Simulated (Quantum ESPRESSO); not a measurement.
# Angle-resolved view of the (111) face of fcc Al (6-atom slab), part 4 of 5

How far below the vacuum do the levels of the (111) face of fcc Al (6-atom slab) lie, and where along the normal do they sit?

Measurements to set the runs against:
- Work function, clean Al(111): 4.24 eV (quoted literature experimental value). Quoted in “Microstructure, Corrosion and Mechanical Properties of TiC Particles/Al-5Mg Composite Fillers for Tungsten Arc Welding of 5083 Aluminum Alloy”, 2019, pmc:6766326.

Quantum ESPRESSO 7.5; DFT, PBEsol, plane waves, ultrasoft GBRV pseudopotentials, scalar-relativistic.

So far, work function, upper face (eV): step 5 (planar potential and vacuum level) 4.14.

### Step 6. Bands by layer

The bands are solved at chosen points on the fixed potential, and their plane-wave coefficients give each state's share by layer.

Input file bands.in:

```
&control
  calculation = 'bands'
  prefix = 'pes'
  outdir = './tmp'
  pseudo_dir = './pp'
  verbosity = 'high'
/
&system
  ibrav = 0
  nat = 6
  ntyp = 1
  ecutwfc = 40.0
  ecutrho = 200.0
  occupations = 'smearing'
  nbnd = 17
  smearing = 'fd'
  degauss = 0.00367
/
&electrons
  conv_thr = 3.6e-08
  mixing_beta = 0.3
  electron_maxstep = 120
  mixing_mode = 'local-TF'
  diago_full_acc = .true.
/
ATOMIC_SPECIES
Al 26.9815 al_pbesol_v1.uspp.F.UPF
CELL_PARAMETERS angstrom
 2.863506460 0.000000000 0.000000000
 1.431753230 2.479868190 0.000000000
 0.000000000 0.000000000 27.690216320
ATOMIC_POSITIONS crystal
Al 0.000000000 0.000000000 0.708847340
Al 0.333333330 0.333333330 0.624686290
Al 0.666666670 0.666666670 0.542217860
Al 0.000000000 0.000000000 0.457782140
Al 0.333333330 0.333333330 0.375313710
Al 0.666666670 0.666666670 0.291152660
K_POINTS crystal
48
 -0.33333333 0.33333333 0.00000000 1
 -0.36666667 0.31666667 0.00000000 1
 -0.40000000 0.30000000 0.00000000 1
 -0.43333333 0.28333333 0.00000000 1
 -0.46666667 0.26666667 0.00000000 1
 0.50000000 0.25000000 0.00000000 1
 ! [... 40 more points ...]
 -0.36666667 0.26666667 0.00000000 1
 -0.35000000 0.30000000 0.00000000 1
```

Launch:

```
$ OMP_NUM_THREADS=1 mpirun -n 4 pw.x -nk 4 -in bands.in > bands.out
```

The program printed:

```text
[banner, memory and clock lines left out]
Program PWSCF v.7.5 starts

          URL

     Atomic positions and unit cell read from directory:
     ./tmp/pes.save/

     Message from routine setup:
     using ibrav=0 with symmetry is DISCOURAGED, use correct ibrav instead

     G-vector sticks info

     bravais-lattice index     =            0
     lattice parameter (alat)  =       5.4112  a.u.
     unit-cell volume          =    1326.9352 (a.u.)^3
     number of atoms/cell      =            6
     number of atomic types    =            1
     number of electrons       =        18.00
     number of Kohn-Sham states=           17
     kinetic-energy cutoff     =      40.0000  Ry
     charge density cutoff     =     200.0000  Ry
     Exchange-correlation= SLA  PW   PSX  PSC
                           (   1   4  10   8   0   0   0)

     celldm(1)=   5.411243  celldm(2)=   0.000000  celldm(3)=   0.000000
     celldm(4)=   0.000000  celldm(5)=   0.000000  celldm(6)=   0.000000

     crystal axes: (cart. coord. in units of alat)
               a(1) = (   1.000000   0.000000   0.000000 )
               a(2) = (   0.500000   0.866025   0.000000 )
               a(3) = (   0.000000   0.000000   9.670038 )

     reciprocal axes: (cart. coord. in units 2 pi/alat)
               b(1) = (  1.000000 -0.577351  0.000000 )
               b(2) = (  0.000000  1.154701  0.000000 )
               b(3) = (  0.000000  0.000000  0.103412 )

     PseudoPot. # 1 for Al read from file:
     ./pp/al_pbesol_v1.uspp.F.UPF
     Pseudo is Ultrasoft + core correction, Zval =  3.0
     Generated by new atomic code, or converted to UPF format
     Using radial grid of  893 points,  3 beta functions with:
                l(1) =   0
                l(2) =   1
                l(3) =   2
     Q(r) pseudized with  8 coefficients,  rinner =    0.900   0.900   0.900
                                                       0.900   0.900

     atomic species   valence    mass     pseudopotential
     Al                3.00    26.98150     Al( 1.00)

     12 Sym. Ops., with inversion, found ( 6 have fractional translation)

                                    s                        frac. trans.

      isym =  1     identity

 cryst.   s( 1) = (     1          0          0      )
                  (     0          1          0      )
                  (     0          0          1      )

 cart.    s( 1) = (  1.0000000  0.0000000  0.0000000 )
                  (  0.0000000  1.0000000  0.0000000 )
                  (  0.0000000  0.0000000  1.0000000 )

      isym =  2     180 deg rotation - cart. axis [1,0,0]

 cryst.   s( 2) = (     1          0          0      )    f =(  0.3333333 )
                  (     1         -1          0      )       (  0.3333333 )
                  (     0          0         -1      )       (  0.0000000 )

 cart.    s( 2) = (  1.0000000  0.0000000  0.0000000 )    f =(  0.5000000 )
                  (  0.0000000 -1.0000000  0.0000000 )       (  0.2886750 )
                  (  0.0000000  0.0000000 -1.0000000 )       (  0.0000000 )

      isym =  3     120 deg rotation - cryst. axis [0,0,1]

 cryst.   s( 3) = (    -1          1          0      )
                  (    -1          0          0      )
                  (     0          0          1      )

 cart.    s( 3) = ( -0.5000000 -0.8660258  0.0000000 )
                  (  0.8660250 -0.5000000  0.0000000 )
                  (  0.0000000  0.0000000  1.0000000 )

      isym =  4     120 deg rotation - cryst. axis [0,0,-1]

 cryst.   s( 4) = (     0         -1          0      )
                  (     1         -1          0      )
                  (     0          0          1      )

 cart.    s( 4) = ( -0.5000000  0.8660258  0.0000000 )
                  ( -0.8660250 -0.5000000  0.0000000 )
                  (  0.0000000  0.0000000  1.0000000 )

      isym =  5     180 deg rotation - cryst. axis [0,1,0]

 cryst.   s( 5) = (     0         -1          0      )    f =(  0.3333333 )
                  (    -1          0          0      )       (  0.3333333 )
                  (     0          0         -1      )       (  0.0000000 )

 cart.    s( 5) = ( -0.5000000 -0.8660258  0.0000000 )    f =(  0.5000000 )
                  ( -0.8660250  0.5000000  0.0000000 )       (  0.2886750 )
                  (  0.0000000  0.0000000 -1.0000000 )       (  0.0000000 )

      isym =  6     180 deg rotation - cryst. axis [1,1,0]

 cryst.   s( 6) = (    -1          1          0      )    f =(  0.3333333 )
                  (     0          1          0      )       (  0.3333333 )
                  (     0          0         -1      )       (  0.0000000 )

 cart.    s( 6) = ( -0.5000000  0.8660258  0.0000000 )    f =(  0.5000000 )
                  (  0.8660250  0.5000000  0.0000000 )       (  0.2886750 )
                  (  0.0000000  0.0000000 -1.0000000 )       (  0.0000000 )

      isym =  7     inversion

 cryst.   s( 7) = (    -1          0          0      )    f =(  0.3333333 )
                  (     0         -1          0      )       (  0.3333333 )
                  (     0          0         -1      )       (  0.0000000 )

 cart.    s( 7) = ( -1.0000000  0.0000000  0.0000000 )    f =(  0.5000000 )
                  (  0.0000000 -1.0000000  0.0000000 )       (  0.2886750 )
                  (  0.0000000  0.0000000 -1.0000000 )       (  0.0000000 )

      isym =  8     inv. 180 deg rotation - cart. axis [1,0,0]

 cryst.   s( 8) = (    -1          0          0      )
                  (    -1          1          0      )
                  (     0          0          1      )

 cart.    s( 8) = ( -1.0000000  0.0000000  0.0000000 )
                  (  0.0000000  1.0000000  0.0000000 )
                  (  0.0000000  0.0000000  1.0000000 )

      isym =  9     inv. 120 deg rotation - cryst. axis [0,0,1]

 cryst.   s( 9) = (     1         -1          0      )    f =(  0.3333333 )
                  (     1          0          0      )       (  0.3333333 )
                  (     0          0         -1      )       (  0.0000000 )

 cart.    s( 9) = (  0.5000000  0.8660258  0.0000000 )    f =(  0.5000000 )
                  ( -0.8660250  0.5000000  0.0000000 )       (  0.2886750 )
                  (  0.0000000  0.0000000 -1.0000000 )       (  0.0000000 )

      isym = 10     inv. 120 deg rotation - cryst. axis [0,0,-1]

 cryst.   s(10) = (     0          1          0      )    f =(  0.3333333 )
                  (    -1          1          0      )       (  0.3333333 )
                  (     0          0         -1      )       (  0.0000000 )

 cart.    s(10) = (  0.5000000 -0.8660258  0.0000000 )    f =(  0.5000000 )
                  (  0.8660250  0.5000000  0.0000000 )       (  0.2886750 )
[...]
Smooth grid:    45175 G-vectors     FFT dimensions: (  24,  24, 216)

     Dynamical RAM for                 wfc:       1.47 MB

     Dynamical RAM for     wfc (w. buffer):       1.47 MB

     Dynamical RAM for           str. fact:       0.97 MB

     Dynamical RAM for           local pot:       0.00 MB

     Dynamical RAM for          nlocal pot:       4.67 MB

     Dynamical RAM for                qrad:       0.32 MB

     Dynamical RAM for          rho,v,vnew:       6.90 MB

     Dynamical RAM for           G-vectors:       3.97 MB

     Dynamical RAM for          h,s,v(r/c):       0.05 MB

     Dynamical RAM for          <psi|beta>:       0.01 MB

     Dynamical RAM for                 psi:       2.94 MB

     Dynamical RAM for                hpsi:       2.94 MB

     Dynamical RAM for                spsi:       2.94 MB

     Dynamical RAM for      wfcinit/wfcrot:       2.95 MB

     Dynamical RAM for           addusdens:      16.67 MB

     The potential is recalculated from file :
     ./tmp/pes.save/charge-density

     negative rho (up, down):  1.645E-04 0.000E+00
     Starting wfcs are   24 randomized atomic wfcs

     Band Structure Calculation
     Davidson diagonalization with overlap

     Computing kpt #:     1  of    12 on this pool

     Computing kpt #:     2  of    12 on this pool

     Computing kpt #:     3  of    12 on this pool

     Computing kpt #:     4  of    12 on this pool

     Computing kpt #:     5  of    12 on this pool

     Computing kpt #:     6  of    12 on this pool

     Computing kpt #:     7  of    12 on this pool

     Computing kpt #:     8  of    12 on this pool

     Computing kpt #:     9  of    12 on this pool

     Computing kpt #:    10  of    12 on this pool

     Computing kpt #:    11  of    12 on this pool

     Computing kpt #:    12  of    12 on this pool

     ethr =  2.00E-10,  avg # of iterations = 46.6

     End of band structure calculation

          k =-0.3333 0.5774 0.0000 (  5634 PWs)   bands (ev):

    -1.2877  -1.2731  -1.2731  -0.8470  -0.8470  -0.7190  -0.1321   0.0798
     0.0798   0.5351   1.2472   1.2472   2.7132   2.7132   3.0066   4.3509
     4.3509

          k =-0.3667 0.5774 0.0000 (  5636 PWs)   bands (ev):

    -2.0145  -1.5418  -0.9078  -0.8738  -0.7006  -0.4419  -0.3773   0.1820
     0.2940   0.4836   1.3060   1.3977   2.3583   3.0297   3.2963   3.7233
     4.6893

          k =-0.4000 0.5774 0.0000 (  5656 PWs)   bands (ev):

    -2.7208  -2.2407  -1.4032  -0.5053  -0.4531  -0.3717  -0.0282   0.0564
     0.5176   0.8673   1.2704   1.6514   2.4401   3.1172   3.4261   3.7069
     4.4065

          k =-0.4333 0.5774 0.0000 (  5676 PWs)   bands (ev):

    -3.3936  -2.9091  -2.0590  -1.0632  -0.0373   0.0318   0.2328   0.4629
     0.4891   1.2409   1.4474   2.0232   2.6850   2.8093   3.7762   3.8704
     4.1752

          k =-0.4667 0.5774 0.0000 (  5667 PWs)   bands (ev):

    -4.0315  -3.5437  -2.6862  -1.6717  -0.3367   0.5168   0.5328   0.7733
     0.9503   1.4871   1.8823   2.2660   2.7719   3.1574   3.3129   4.3521
     4.6648

          k = 0.5000 0.0000 0.0000 (  5667 PWs)   bands (ev):

    -4.6338  -4.1433  -3.2805  -2.2548  -0.8750   0.6097   1.0341   1.0869
     1.4518   1.7908   2.3725   2.6337   2.7037   3.2304   3.7940   4.7789
     4.9631

          k = 0.4667-0.0000 0.0000 (  5669 PWs)   bands (ev):

    -5.1996  -4.7069  -3.8400  -2.8065  -1.4058   0.2159   1.4454   1.6305
     1.8776   2.2700   2.4191   2.9864   3.1289   3.7643   4.3364   4.4149
     5.4384

          k = 0.4333 0.0000 0.0000 (  5673 PWs)   bands (ev):

    -5.7285  -5.2338  -4.3636  -3.3243  -1.9110  -0.2378   1.3047   2.1740
     2.3279   2.7812   2.8186   3.5785   3.5967   4.0932   4.4473   4.8793
     5.9956

          k = 0.4000 0.0000 0.0000 (  5673 PWs)   bands (ev):

[...]
5.9039

          k = 0.3667-0.0000 0.0000 (  5679 PWs)   bands (ev):

[...]
6.3871

          k = 0.3333 0.0000 0.0000 (  5677 PWs)   bands (ev):

[...]
6.5159

          k = 0.3000-0.0000 0.0000 (  5695 PWs)   bands (ev):

[...]
7.1848

          k = 0.2667-0.0000 0.0000 (  5693 PWs)   bands (ev):

[...]
7.3283

          k = 0.2333 0.0000 0.0000 (  5705 PWs)   bands (ev):

[...]
7.6071

          k = 0.2000 0.0000 0.0000 (  5709 PWs)   bands (ev):

[...]
8.1361

          k = 0.1667-0.0000 0.0000 (  5725 PWs)   bands (ev):

[...]
8.6984

          k = 0.1333 0.0000 0.0000 (  5757 PWs)   bands (ev):

[...]
k = 0.1000 0.0000 0.0000 (  5771 PWs)   bands (ev):

[...]
k = 0.0667-0.0000 0.0000 (  5777 PWs)   bands (ev):

[...]
k = 0.0333 0.0000 0.0000 (  5769 PWs)   bands (ev):

[...]
k = 0.0000 0.0000 0.0000 (  5757 PWs)   bands (ev):

[...]
k = 0.0278-0.0160 0.0000 (  5775 PWs)   bands (ev):

[...]
k = 0.0556-0.0321 0.0000 (  5767 PWs)   bands (ev):

[...]
k = 0.0833-0.0481 0.0000 (  5765 PWs)   bands (ev):

[...]
k = 0.1111-0.0642 0.0000 (  5747 PWs)   bands (ev):

[...]
k = 0.1389-0.0802 0.0000 (  5737 PWs)   bands (ev):

[...]
k = 0.1667-0.0962 0.0000 (  5721 PWs)   bands (ev):

[...]
k = 0.1944-0.1123 0.0000 (  5711 PWs)   bands (ev):

[...]
k = 0.2222-0.1283 0.0000 (  5687 PWs)   bands (ev):

[...]
k = 0.2500-0.1443 0.0000 (  5679 PWs)   bands (ev):

[...]
k = 0.2778-0.1604 0.0000 (  5683 PWs)   bands (ev):

[...]
k = 0.3056-0.1764 0.0000 (  5678 PWs)   bands (ev):

[...]
k = 0.3333-0.1925 0.0000 (  5654 PWs)   bands (ev):

[...]
k = 0.3611-0.2085 0.0000 (  5656 PWs)   bands (ev):

[...]
k = 0.3889-0.2245 0.0000 (  5618 PWs)   bands (ev):

[...]
k = 0.4167-0.2406 0.0000 (  5626 PWs)   bands (ev):

[...]
k = 0.4444-0.2566 0.0000 (  5602 PWs)   bands (ev):

[...]
k = 0.4722-0.2726 0.0000 (  5592 PWs)   bands (ev):

[...]
k = 0.5000-0.2887 0.0000 (  5600 PWs)   bands (ev):

[...]
k =-0.4833 0.3175 0.0000 (  5596 PWs)   bands (ev):

[...]
k =-0.4667 0.3464 0.0000 (  5596 PWs)   bands (ev):

[...]
6.3442

          k =-0.4500 0.3753 0.0000 (  5618 PWs)   bands (ev):

[...]
6.1493

          k =-0.4333 0.4041 0.0000 (  5628 PWs)   bands (ev):

[...]
5.4159

          k =-0.4167 0.4330 0.0000 (  5654 PWs)   bands (ev):

[...]
4.6776

          k =-0.4000 0.4619 0.0000 (  5662 PWs)   bands (ev):

    -2.4979  -2.4896  -2.0548  -1.9715  -1.2434  -1.1149  -0.4293   0.1172
     1.2258   1.4448   2.0442   2.2387   2.8387   3.4562   3.8337   4.5671
     4.6774

          k =-0.3833 0.4907 0.0000 (  5642 PWs)   bands (ev):

    -2.2494  -2.2409  -1.8086  -1.7235  -1.0012  -0.8696  -0.1948   0.3506
     1.0911   1.4044   1.5621   1.6913   2.5548   3.4663   3.6091   3.8680
     4.8702

          k =-0.3667 0.5196 0.0000 (  5654 PWs)   bands (ev):

    -1.9636  -1.9547  -1.5253  -1.4389  -0.7255  -0.5888   0.0665   0.2900
     0.6167   0.7484   1.4303   1.6223   2.3685   2.9972   3.7581   3.8505
     4.2606

          k =-0.3500 0.5485 0.0000 (  5646 PWs)   bands (ev):

    -1.6409  -1.6314  -1.2059  -1.1198  -0.5323  -0.3835  -0.2829  -0.0324
     0.3587   0.6636   1.0286   1.5831   2.5567   2.6118   3.5161   4.0274
     4.1199

     XML data file, pseudopotentials, collected wavefunctions

                                        0.00s GPU  (     509 calls)
```

Elapsed: 12 s, on 4 MPI ranks of Intel Xeon 6975P-C (Granite Rapids), shared host; 46 s of CPU time.

A(k,E), total over k along the path and E. Zero: Fermi level.

Values in eV⁻¹, 12 rows by 16 columns, each cell a mean:
```
1.55 1.74 2.46 1.52 0.62 0.16 0.18 0.16 0.28 1.12 1.29 1.13 1.48 1.72 2.11 1.75
2.19 2.57 2.58 0.41 0.52 0.93 0.75 0.86 0.85 0.47 1.61 0.96 1.13 1.51 1.89 2.08
1.14 2.19 1.87 0.83 0.21 0.19 0.39 0.28 0.13 0.61 1.38 1.48 1.32 0.94 1.56 1.19
2.31 2.71 1.17 0.23 0.86 0.36 0.14 0.19 0.73 0.56 1.03 1.55 1.14 1.45 2.34 2.22
3.12 2.71 0.61 0.63 0.18 0.77 0.97 0.93 0.39 0.24 1.06 1.40 1.32 1.04 1.14 3.11
3.84 1.09 0.71 0.55 0.53 0.12 0.13 0.12 0.21 0.81 0.58 1.64 1.31 1.51 1.74 3.28
2.72 0.87 0.54 0.66 0.63 0.85 0.47 0.67 0.90 0.39 0.69 1.42 1.79 1.91 2.28 3.39
1.05 0.98 0.71 0.53 0.55 0.31 0.68 0.49 0.27 0.80 0.50 1.03 2.30 2.32 3.00 1.32
0.48 1.17 0.72 0.62 0.62 0.84 0.43 0.64 0.90 0.34 0.72 0.96 2.75 3.07 1.30 0.17
0.10 1.22 0.93 0.64 0.47 0.33 0.73 0.53 0.23 0.80 0.71 1.08 0.97 0.37 0.14 0.07
0.04 0.67 1.10 0.75 0.71 0.72 0.29 0.47 0.91 0.53 0.92 1.27 0.21 0.09 0.06 0.04
0.03 0.13 1.26 0.85 0.67 0.40 0.84 0.66 0.36 0.85 1.04 0.83 0.06 0.05 0.04 0.03
```
Columns: k along the path (Å⁻¹) from 0 to 3.46; rows upwards: E (eV) from -7.7 to 2.13.

A(k,E), top over k along the path and E. Zero: Fermi level.

Values in eV⁻¹, 12 rows by 16 columns, each cell a mean:
```
0.55 0.63 0.88 0.49 0.23 0.06 0.07 0.06 0.10 0.39 0.44 0.41 0.54 0.59 0.78 0.61
0.79 0.87 0.88 0.14 0.19 0.35 0.28 0.32 0.31 0.15 0.57 0.35 0.41 0.53 0.64 0.75
0.41 0.81 0.59 0.30 0.08 0.07 0.15 0.10 0.05 0.22 0.48 0.52 0.46 0.33 0.50 0.43
0.85 0.92 0.37 0.08 0.32 0.13 0.05 0.07 0.27 0.21 0.35 0.55 0.41 0.52 0.83 0.81
1.03 0.83 0.21 0.23 0.06 0.29 0.36 0.35 0.15 0.09 0.35 0.50 0.49 0.38 0.40 1.00
1.30 0.36 0.25 0.20 0.19 0.04 0.05 0.04 0.08 0.29 0.20 0.55 0.46 0.53 0.58 1.13
0.81 0.30 0.20 0.23 0.23 0.31 0.17 0.24 0.33 0.14 0.24 0.47 0.60 0.63 0.78 1.09
0.33 0.33 0.26 0.19 0.20 0.11 0.25 0.18 0.10 0.28 0.18 0.33 0.79 0.84 1.01 0.34
0.13 0.40 0.25 0.23 0.22 0.30 0.15 0.23 0.32 0.12 0.26 0.32 0.88 0.91 0.33 0.05
0.03 0.39 0.31 0.23 0.17 0.12 0.26 0.19 0.08 0.30 0.24 0.38 0.28 0.10 0.04 0.02
0.01 0.19 0.39 0.25 0.26 0.27 0.11 0.18 0.34 0.19 0.31 0.42 0.06 0.03 0.02 0.01
0.01 0.04 0.41 0.29 0.23 0.15 0.31 0.24 0.12 0.29 0.37 0.24 0.02 0.01 0.01 0.01
```
Columns: k along the path (Å⁻¹) from 0 to 3.46; rows upwards: E (eV) from -7.7 to 2.13.

(Part 4 of 5 ends here.)

[Logs are printed without paths, hosts, clocks, repeated set-up lines and the standing remarks that a program may print on its own settings, such as how far it seeks lower states.]

[Hosts, paths, dates, database ids (printed as entryN), source tags and the programs' standing remarks are cut or masked in the printed files.]

[Maps of the electrostatic potential energy from the unnamed code leave out the sawtooth potential of an applied field or a dipole correction, so their vacuum need not be flat; work functions include it.]
